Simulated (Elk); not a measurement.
# KTiS2: spin-resolved bands and density of states

How do the spin channels of KTiS2 fill?

Main program and level: Elk 11.2.3 (patched build); PBE with U = 2.70 eV, J = 0.90 eV on Ti d; all-electron APW+lo, Dirac cores, scalar-relativistic bands.

## 1. The structure

It takes space group R-3m (No. 166, trigonal). The conventional cell has a = 3.663 Å, b = 3.663 Å, c = 21.891 Å, α = 90.00°, β = 90.00°, γ = 120.00°. Nearest to K lie 6 S at 3.10 Å. Nearest to Ti lie 6 S at 2.52 Å. Nearest to S lie 3 Ti at 2.52 Å and 3 K at 3.10 Å. Farther neighbours and most contacts between anions are not listed.

The cell comes from a database of computed structures and need not be the stable phase.

## 2. Ground-state run

Bands and densities of states are read from a converged potential, so the magnetic state comes first.

This is the lowest of the starts that converged (ferro +).

Moments are seeded by fields in the spheres (the last three columns under atoms), set against the wanted direction and reduced each loop.

Contents of elk.in:

```
tasks
  0
  33
  73

xctype
  20

rgkmax
  7.0

nempty
  12

swidth
  0.002

reducebf
  0.6

epsengy
  1e-05

maxscl
  100

lmaxi
  2

spinpol
  .true.

sppath
  './'

avec
  3.46061378413 1.99798629970 13.78908614460
  -3.46061378413 1.99798629970 13.78908614460
  0.00000000000 -3.99597259960 13.78908614460

atoms
  3
  'K.in'
  1
  0.5000000000 0.5000000000 0.5000000000   0.000000 0.000000 0.000000
  'Ti.in'
  1
  0.0000000000 0.0000000000 0.0000000000   0.000000 0.000000 -0.075000
  'S.in'
  2
  0.7294740000 0.7294740000 0.7294740000   0.000000 0.000000 0.000000
  0.2705260000 0.2705260000 0.2705260000   0.000000 0.000000 0.000000

ngridk
  6 6 6

dft+u
  1 1
  2 2 0.099223 0.033074

plot3d
  0 0 0
  1 0 0
  0 1 0
  0 0 1
  38 38 38
```

Command:

```console
$ OMP_NUM_THREADS=2 elk
```

Numbers of over 12 decimals in the logs are rounded to 6 here.

Output:

```text
Warning(gndstate): forces or DFT+U at lmaxo under 8 : 6
  [figures from our tests cut]: type lmaxo 8 and lmaxapw 10

--- INFO.OUT ---
┌─────────────────────────┐
│ Elk code version 11.2.3 │
└─────────────────────────┘

All units are atomic (Hartree, Bohr, etc.)

┌─────────────────────────────────────────────────┐
│ Ground-state run starting from atomic densities │
└─────────────────────────────────────────────────┘

Lattice vectors :
   3.460613784       1.997986300       13.78908614
  -3.460613784       1.997986300       13.78908614
   0.000000000      -3.995972600       13.78908614

Species : 1 (K)
 parameters loaded from : K.in
 name : potassium
 nuclear charge    :   -19.00000000
 electronic charge :    19.00000000
 atomic mass :    71271.84090
 muffin-tin radius :    2.400000000
 number of radial points in muffin-tin :    993
 inner part over the whole radius :   0.9891652203E-02
 number on inner part of muffin-tin    :    697
 approximate nuclear radius :   0.6514746337E-04
 number of mesh points to nuclear radius :    319
 atomic positions (lattice), magnetic fields (Cartesian) :
  1 :   0.00000000  0.00000000  0.00000000    0.00000000  0.00000000  0.00000000

Species : 2 (Ti)
 parameters loaded from : Ti.in
 name : titanium
 nuclear charge    :   -22.00000000
 electronic charge :    22.00000000
 atomic mass :    87256.20317
 muffin-tin radius :    2.400000000
 number of radial points in muffin-tin :    993
 inner part over the whole radius :   0.9985722337E-02
 number on inner part of muffin-tin    :    699
 approximate nuclear radius :   0.6805665174E-04
 number of mesh points to nuclear radius :    325
 atomic positions (lattice), magnetic fields (Cartesian) :
  1 :   0.50000000  0.50000000  0.50000000    0.00000000  0.00000000 -0.07500000

Species : 3 (S)
 parameters loaded from : S.in
 name : sulphur
 nuclear charge    :   -16.00000000
 electronic charge :    16.00000000
 atomic mass :    58450.91931
 muffin-tin radius :    2.200000000
 number of radial points in muffin-tin :    793
 inner part over the whole radius :   0.9890556315E-02
 number on inner part of muffin-tin    :    554
 approximate nuclear radius :   0.6195814986E-04
 number of mesh points to nuclear radius :    251
 atomic positions (lattice), magnetic fields (Cartesian) :
  1 :   0.22947400  0.22947400  0.22947400    0.00000000  0.00000000  0.00000000
  2 :  -0.22947400 -0.22947400 -0.22947400    0.00000000  0.00000000  0.00000000

Total number of atoms per unit cell :    4
Total muffin-tin volume :    205.0161478
 ratio of muffin-tin to unit cell volume :   0.3583898443

Spin treatment :
 spin-polarised
 global magnetic field (Cartesian) :    0.000000000       0.000000000       0.000000000
 collinear magnetisation in z-direction

Number of Bravais lattice symmetries :   12
Number of crystal symmetries         :   12
Crystal has inversion symmetry
Real symmetric eigensolver will be used

k-point grid :      6     6     6
k-point offset :    0.000000000       0.000000000       0.000000000
k-point set is reduced with full crystal symmetry group
Total number of k-points :       32

Muffin-tin radius times maximum |G+k| :    7.000000000
 using average radius
Maximum |G+k| for APW functions       :    3.043478261
Maximum (1/2)|G+k|²                   :    4.631379962
Maximum |G| for potential and density :    12.00000000
Constant for pseudocharge density :    7
 order of it for each species :   14  14  14
 order of it for pair densities of each species (exact exchange by exxq0 0: 14) :   11  11   8
Radial integration step length :    1

G-vector grid sizes :     56    56    56
Number of G-vectors :    16703

Maximum angular momentum used for
 APW functions            :    8
 outer part of muffin-tin :    6
 inner part of muffin-tin :    2

Number of empty states         :     48
Total number of valence states :    130
Total number of core states    :     40

Third-order local-orbitals added for an l without core states : T
Total number of local-orbitals :     36

Exchange-correlation functional :     20     0     0
 Perdew-Burke-Ernzerhof, Phys. Rev. Lett. 77, 3865 (1996)
 gradient requirement :    1
 generalised gradient approximation (GGA)

DFT+U calculation
 fully localised limit (FLL)
 see Phys. Rev. B 52, R5467 (1995)
 species : 2 (Ti), l = 2, U =   0.09922300, J =   0.03307400

Smearing type :    3
 Fermi-Dirac
Smearing width :   0.2000000000E-02
Effective electronic temperature (K) :    631.5500496

Mixing type :    3
 Broyden mixing, J. Phys. A: Math. Gen. 17, L317 (1984)

Kohn-Sham potential initialised from atomic data

┌──────────────────────────────┐
│ Self-consistent loop started │
└──────────────────────────────┘

┌─────────────────┐
│ Loop number : 1 │
└─────────────────┘

Energies :
 Fermi                       :     0.111644
 sum of occupied eigenvalues :     -1300.7196439520
 electron kinetic            :      2269.0340812063
 core electron kinetic       :      2140.3574013757
 Coulomb                     :     -4397.3792177494
 Coulomb potential           :     -3400.5272955861
 nuclear-nuclear             :     -347.76765101476
 electron-nuclear            :     -4707.5894763769
 Hartree                     :      657.97790964225
 Madelung                    :     -2697.1155699563
 xc potential                :     -169.19723292441
 xc effective B-field        :    -0.16360120822961E-01
 external B-field            :      0.000000
 exchange                    :     -123.97365900644
 correlation                 :     -2.974953
 DFT+U                       :     0.10693589843763E-01
 electron entropic           :    -0.56009754987660E-03
 total energy                :     -2255.2836154892
 (external B-field energy excluded from total)

Density of states at Fermi energy :    40.33504231
 (states/Hartree/unit cell)

Estimated indirect band gap :   0.3205742286E-02
 from k-point 9 to k-point 13
Estimated direct band gap   :   0.5171922970E-02
 at k-point 31

Charges :
 core                        :    40.00000000
 valence                     :    33.00000000
 interstitial                :    5.911593489
 muffin-tins (core leakage)
  species : 1 (K)
   atom 1                    :    17.56816976     ( -0.1019025309E-06)
  species : 2 (Ti)
   atom 1                    :    19.89585468     ( -0.2204142930E-06)
  species : 3 (S)
   atom 1                    :    14.81219103     (  0.6970434717E-04)
   atom 2                    :    14.81219103     (  0.6970434717E-04)
 total in muffin-tins        :    67.08840651
 total calculated charge     :    72.99866719
 total charge                :    73.00000000
 error                       :   0.1332809032E-02

Moments :
 interstitial                :   0.2062830316
 muffin-tins
  species : 1 (K)
   atom 1                    :   0.1103721182E-02
  species : 2 (Ti)
   atom 1                    :   0.8061691824
  species : 3 (S)
   atom 1                    :  -0.1903373091E-01
   atom 2                    :  -0.1903373091E-01
 total in muffin-tins        :   0.7692054417
 total moment                :   0.9754884733

[... earlier loops left out ...]

┌──────────────────┐
│ Loop number : 24 │
└──────────────────┘

Energies :
 Fermi                       :     0.210360
 sum of occupied eigenvalues :     -1293.2690270480
 electron kinetic            :      2270.2473428227
 core electron kinetic       :      2139.6951846565
 Coulomb                     :     -4397.7398708724
 Coulomb potential           :     -3399.1575070944
 nuclear-nuclear             :     -347.76765101476
 electron-nuclear            :     -4709.6314504031
 Hartree                     :      659.65923054546
 Madelung                    :     -2698.1611173252
 xc potential                :     -164.33832778536
 xc effective B-field        :    -0.20534998058920E-01
 external B-field            :      0.000000
 exchange                    :     -124.03273196681
 correlation                 :     -2.978571
 DFT+U                       :     0.17421800614125E-01
 electron entropic           :    -0.69166433833206E-03
 total energy                :     -2254.4871010833
 (external B-field energy excluded from total)

Density of states at Fermi energy :    54.33907641
 (states/Hartree/unit cell)

Estimated indirect band gap :   0.2884928346E-03
 from k-point 5 to k-point 28
Estimated direct band gap   :   0.8141021558E-02
 at k-point 31

Charges :
 core                        :    40.00000000
 valence                     :    33.00000000
 interstitial                :    5.960056420
 muffin-tins (core leakage)
  species : 1 (K)
   atom 1                    :    17.63147759     ( -0.1013978519E-06)
  species : 2 (Ti)
   atom 1                    :    20.20218971     ( -0.2204351812E-06)
  species : 3 (S)
   atom 1                    :    14.60313814     (  0.7074685955E-04)
   atom 2                    :    14.60313814     (  0.7074685955E-04)
 total in muffin-tins        :    67.03994358
 total calculated charge     :    72.99868378
 total charge                :    73.00000000
 error                       :   0.1316216600E-02

Moments :
 interstitial                :   0.2109834918
 muffin-tins
  species : 1 (K)
   atom 1                    :   0.1774136873E-02
  species : 2 (Ti)
   atom 1                    :   0.8339978064
  species : 3 (S)
   atom 1                    :  -0.2336382909E-01
   atom 2                    :  -0.2336382909E-01
 total in muffin-tins        :   0.7890442851
 total moment                :    1.000027777

┌──────────────────────────────┐
│ Self-consistent loop stopped │
└──────────────────────────────┘

Warning : forces or DFT+U at lmaxo under 8 : 6

Wrote STATE.OUT
```

The job ended after 3.9 min (2 threads of Arm Neoverse V2, shared host; peak memory 0.19 GiB; 7.7 min of CPU time).

Spin moment in the muffin-tin sphere by atom:

```tsv
atom	spin moment in the muffin-tin sphere (μB)
K1	0.002
Ti2	0.834
S3	-0.023
S4	-0.023
```

Numbers from this step:

```
density of states at the Fermi level : 1.997 states/eV/cell
moment between the spheres           : 0.2110 μB
magnetization                        : 1.000 μB
final state                          : ferromagnetic
```

## 3. Bands and density of states

The potential is kept. Point names follow a standard table for this cell's lattice and can differ from other conventions. The density of states is interpolated from the levels on the mesh (so its value at the Fermi level can differ from the smeared one of the ground-state run), and the bands are solved anew along a path of special points.

Changes to elk.in since step 2:

```diff
@@ -1,5 +1,5 @@
 tasks
-  0
-  33
-  73
+  10
+  20
+  15
 
@@ -47,3 +47,3 @@
   1
-  0.0000000000 0.0000000000 0.0000000000   0.000000 0.000000 -0.075000
+  0.0000000000 0.0000000000 0.0000000000   0.000000 0.000000 -0.000075
   'S.in'
@@ -60,7 +60,14 @@
 
-plot3d
-  0 0 0
-  1 0 0
-  0 1 0
-  0 0 1
-  38 38 38
+wplot
+  300 60 1
+  -0.35000 0.25000
+
+plot1d
+  7 84
+  0.00000000 0.00000000 0.00000000
+  0.50000000 0.50000000 0.50000000
+  0.81933673 0.18066327 0.50000000
+  0.50000000 -0.18066327 0.18066327
+  0.50000000 0.00000000 0.00000000
+  0.00000000 0.00000000 0.00000000
+  0.34033164 -0.34033164 0.00000000
```

Command:

```console
$ OMP_NUM_THREADS=2 elk
```

Output:

```text
┌─────────────────────────────────┐
│ Elk code version 11.2.3 started │
└─────────────────────────────────┘

Info(readinput): the functional depends on the density's gradient
 muffin-tin radial points multiplied by    2.00000
 (not where nrmtscf is given)

┌───────────────────┐
│ Current task : 10 │
└───────────────────┘

Info(findsymcrys): atomic basis shift (lattice) :
  0.5000000000      0.5000000000      0.5000000000
See GEOMETRY.OUT for new atomic positions

Info(writedos):
 Total density of states written to TDOS.OUT

 Partial density of states written to PDOS_Sss_Aaaaa.OUT
 for all species and atoms

 Spin-quantisation axis :    0.000000000       0.000000000       1.000000000

 Eigenvalues of a random matrix symmetrised with the site
 symmetries in the Yₗₘ basis written to ELMIREP.OUT for all
 species and atoms. Degenerate eigenvalues correspond to
 irreducible representations of each site symmetry group

 Interstitial density of states written to IDOS.OUT

 Fermi energy is at zero in plots

 DOS units are states/Hartree/unit cell

┌───────────────────┐
│ Current task : 20 │
└───────────────────┘

Info(bandstr):
 Band structure plot written to BAND.OUT

 Fermi energy is at zero in plot

 Vertex location lines written to BANDLINES.OUT

┌───────────────────┐
│ Current task : 15 │
└───────────────────┘

Info(writelsj):
 muffin-tin L, S and J expectation values written to LSJ.OUT

┌──────────────────┐
│ Elk code stopped │
└──────────────────┘
```

Wall time 52 s (2 threads); peak memory 0.27 GiB.

Electronic bands along the path, in eV, zero at the Fermi level; # counts the bands kept:

```tsv
point	#5	#6	#7	#8	#9	#22	#23	#24
Γ	-1.36	-1.36	-0.57	-0.57	0.41	1.00	1.22	1.22
halfway	-1.41	-1.41	-0.56	-0.56	0.59	1.23	1.23	1.25
T	-1.45	-1.45	-0.56	-0.56	0.70	1.23	1.23	1.42
0.53 of the way	-2.86	-2.29	-0.13	0.09	1.03	1.18	1.33	1.97
H2	-3.25	-3.22	0.41	0.41	0.56	1.20	1.92	1.92
halfway	-3.25	-3.22	0.40	0.47	0.53	1.20	1.93	1.93
H0	-3.25	-3.22	0.41	0.41	0.56	1.20	1.92	1.92
0.45 of the way	-3.19	-3.17	0.08	0.48	0.78	1.10	1.82	1.94
L	-3.24	-2.73	-0.59	0.47	0.99	0.58	1.92	2.01
halfway	-2.36	-2.15	-0.46	0.26	0.93	0.87	1.82	1.87
Γ	-1.36	-1.36	-0.57	-0.57	0.41	1.00	1.22	1.22
0.48 of the way	-2.84	-2.23	-0.12	0.20	0.95	1.21	1.61	1.97
S0	-3.25	-3.22	0.40	0.47	0.53	1.20	1.92	1.93
```

The density of states has structure finer than the step of the table below, so its rows give means over 1 eV, whole bins alone (the curve runs from -9.52 to 6.75 eV). Peaks (eV: height): up -3.4: 4.24, 0.4: 3.72, 0.9: 4.53, 2.1: 4.07; down -4.6: 3.50, -3.3: 3.73, 1.9: 6.77, 2.7: 4.37; K1 p up -4.7: 0.0273, -3.8: 0.0258, 3.8: 0.0281, 4.7: 0.103; K1 p down -4.6: 0.0295, -3.6: 0.0282, 4.0: 0.0266, 4.8: 0.104; Ti2 d up 0.4: 2.94, 0.9: 3.55, 2.1: 2.46, 2.6: 2.29.

Table of density of states by energy, zero at the Fermi level; means over each step; 7 of 8 lines; values in states/eV/cell:

```tsv
energy (eV)	up	down	K1 p up	K1 p down	Ti2 d up	Ti2 d down	S3 p up
-7	0	0	0	0	0	0	0
-6	0.0147	2.7e-4	4.7e-5	0	9.3e-4	1.3e-5	0.00293
-5	1.67	1.51	0.0122	0.0109	0.0971	0.0609	0.358
-4	1.29	1.28	0.0104	0.0113	0.166	0.124	0.298
-3	2.41	2.48	0.0136	0.0144	0.298	0.259	0.623
-2	0.603	0.728	0.00350	0.00413	0.0392	0.0243	0.175
-1	0.0722	0.00120	3.6e-5	0	0.0477	1.0e-5	0.00210
0	1.88	0.00565	0.00157	5.1e-7	1.35	0.00306	0.0751
1	1.05	1.09	0.00145	0.00137	0.818	0.687	0.0284
2	1.43	2.26	0.00770	0.00597	0.868	1.62	0.0792
3	0.771	1.78	0.00686	0.00941	0.402	1.16	0.0446
4	0.896	0.895	0.0188	0.0160	0.0719	0.0991	0.0294
5	1.00	0.992	0.0333	0.0378	0.0400	0.0478	0.0258
6	1.47	1.25	0.0179	0.0142	0.0529	0.0568	0.0443
```

## 4. Outcome

* state: ferromagnetic
* largest moment: 0.834 μB

**Reading.** Right at the Fermi level (the table gives means over its steps) the density of states is 1.3 states/eV a cell for spin up and 0 for spin down: one channel has a gap there. Within the window shown, the centres of the Ti2 d states of the two spins lie 0.98 eV apart, a rough measure of the splitting of the spins, to which the U adds. The state is the lowest of the starts that converged; no opposed start was among them. These are Kohn–Sham levels without spin–orbit coupling. With a GGA and lmaxo under 10 this build's totals carry angular errors that reach some ten meV an atom in oxides, so smaller differences are in doubt. Under a U a part-filled d shell can order its orbitals; no such lower state was searched for, and the cell's symmetry can forbid it.

[Logs and program files are shortened in this print: banners, set-up blocks, solver, clock and traceback lines can be left out without a mark of their own.]

[Logs are printed without paths, hosts, clocks, repeated set-up lines and the standing remarks that a program may print on its own settings, such as how far it seeks lower states.]

[Hosts, paths, dates, database ids (printed as entryN), source tags and the programs' standing remarks are cut or masked in the printed files.]

[Where a cell is said to come from a database of computed structures, the database is the Materials Project.]
